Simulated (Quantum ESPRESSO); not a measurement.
GaN, space group F-43m: vibrational modes at Γ.

Level of theory: DFT LDA, scalar-relativistic, plane waves, PseudoDojo norm-conserving pseudopotentials, in Quantum ESPRESSO 7.5. Settings: cutoff 92 Ry, 12×12×12 k-mesh, fixed occupations, acoustic sum rule “simple”.

Unit eigenvectors of the mass-weighted matrix after the sum rule; no LO-TO term. Modes at Γ, with each element's share of the kinetic energy:

```
mode  frequency (cm⁻¹)  symmetry  Ga %  N %
   1               0.0  acoustic    83   17
   2               0.0  acoustic    83   17
   3               0.0  acoustic    83   17
   4             553.9        T2    17   83
   5             553.9        T2    17   83
   6             553.9        T2    17   83
```

Displacements in mode 4 (553.9 cm⁻¹), the largest set to 1:
```
Ga1  0.00 -0.20  0.00
N2   0.00  1.00  0.00
```

Q: What does this show?

The highest mode in this list at Γ, 553.9 cm⁻¹, is mostly motion of N (83 % of the kinetic energy). 2 atoms give 6 modes, of which three are translations at zero and 3 are optical. In the optical mode the centre of mass rests, so N takes the share M(Ga)/(M(N) + M(Ga)) = 83 % of the kinetic energy.

Measured cost of this study's runs, whether or not they are used above (LDA, GaN, 2 atoms, k-mesh 12×12×12, cutoff 92 Ry), on shared hosts:

| program | run | hardware | wall time |
| --- | --- | --- | --- |
| Quantum ESPRESSO's pw.x | SCF | 4 MPI ranks of Intel Xeon Platinum 8375C at 2.90GHz (Ice Lake) | 12 s |
| Quantum ESPRESSO's ph.x | phonons by linear response | 4 MPI ranks of Intel Xeon Platinum 8375C at 2.90GHz (Ice Lake) | 3.2 min |
| Quantum ESPRESSO's dynmat.x | zone-centre modes, IR and Raman | 1 thread of Intel Xeon Platinum 8375C at 2.90GHz (Ice Lake) | 0.59 s |

Each time is that of one step. Some steps read the files of earlier runs, which need not all be listed here.

[Host names and launcher messages were left out of these logs when they were recorded.]

[Logs are printed without paths, hosts, clocks, repeated set-up lines and the standing remarks that a program may print on its own settings, such as how far it seeks lower states.]

[Hosts, paths, dates, database ids (printed as entryN), source tags and the programs' standing remarks are cut or masked in the printed files.]
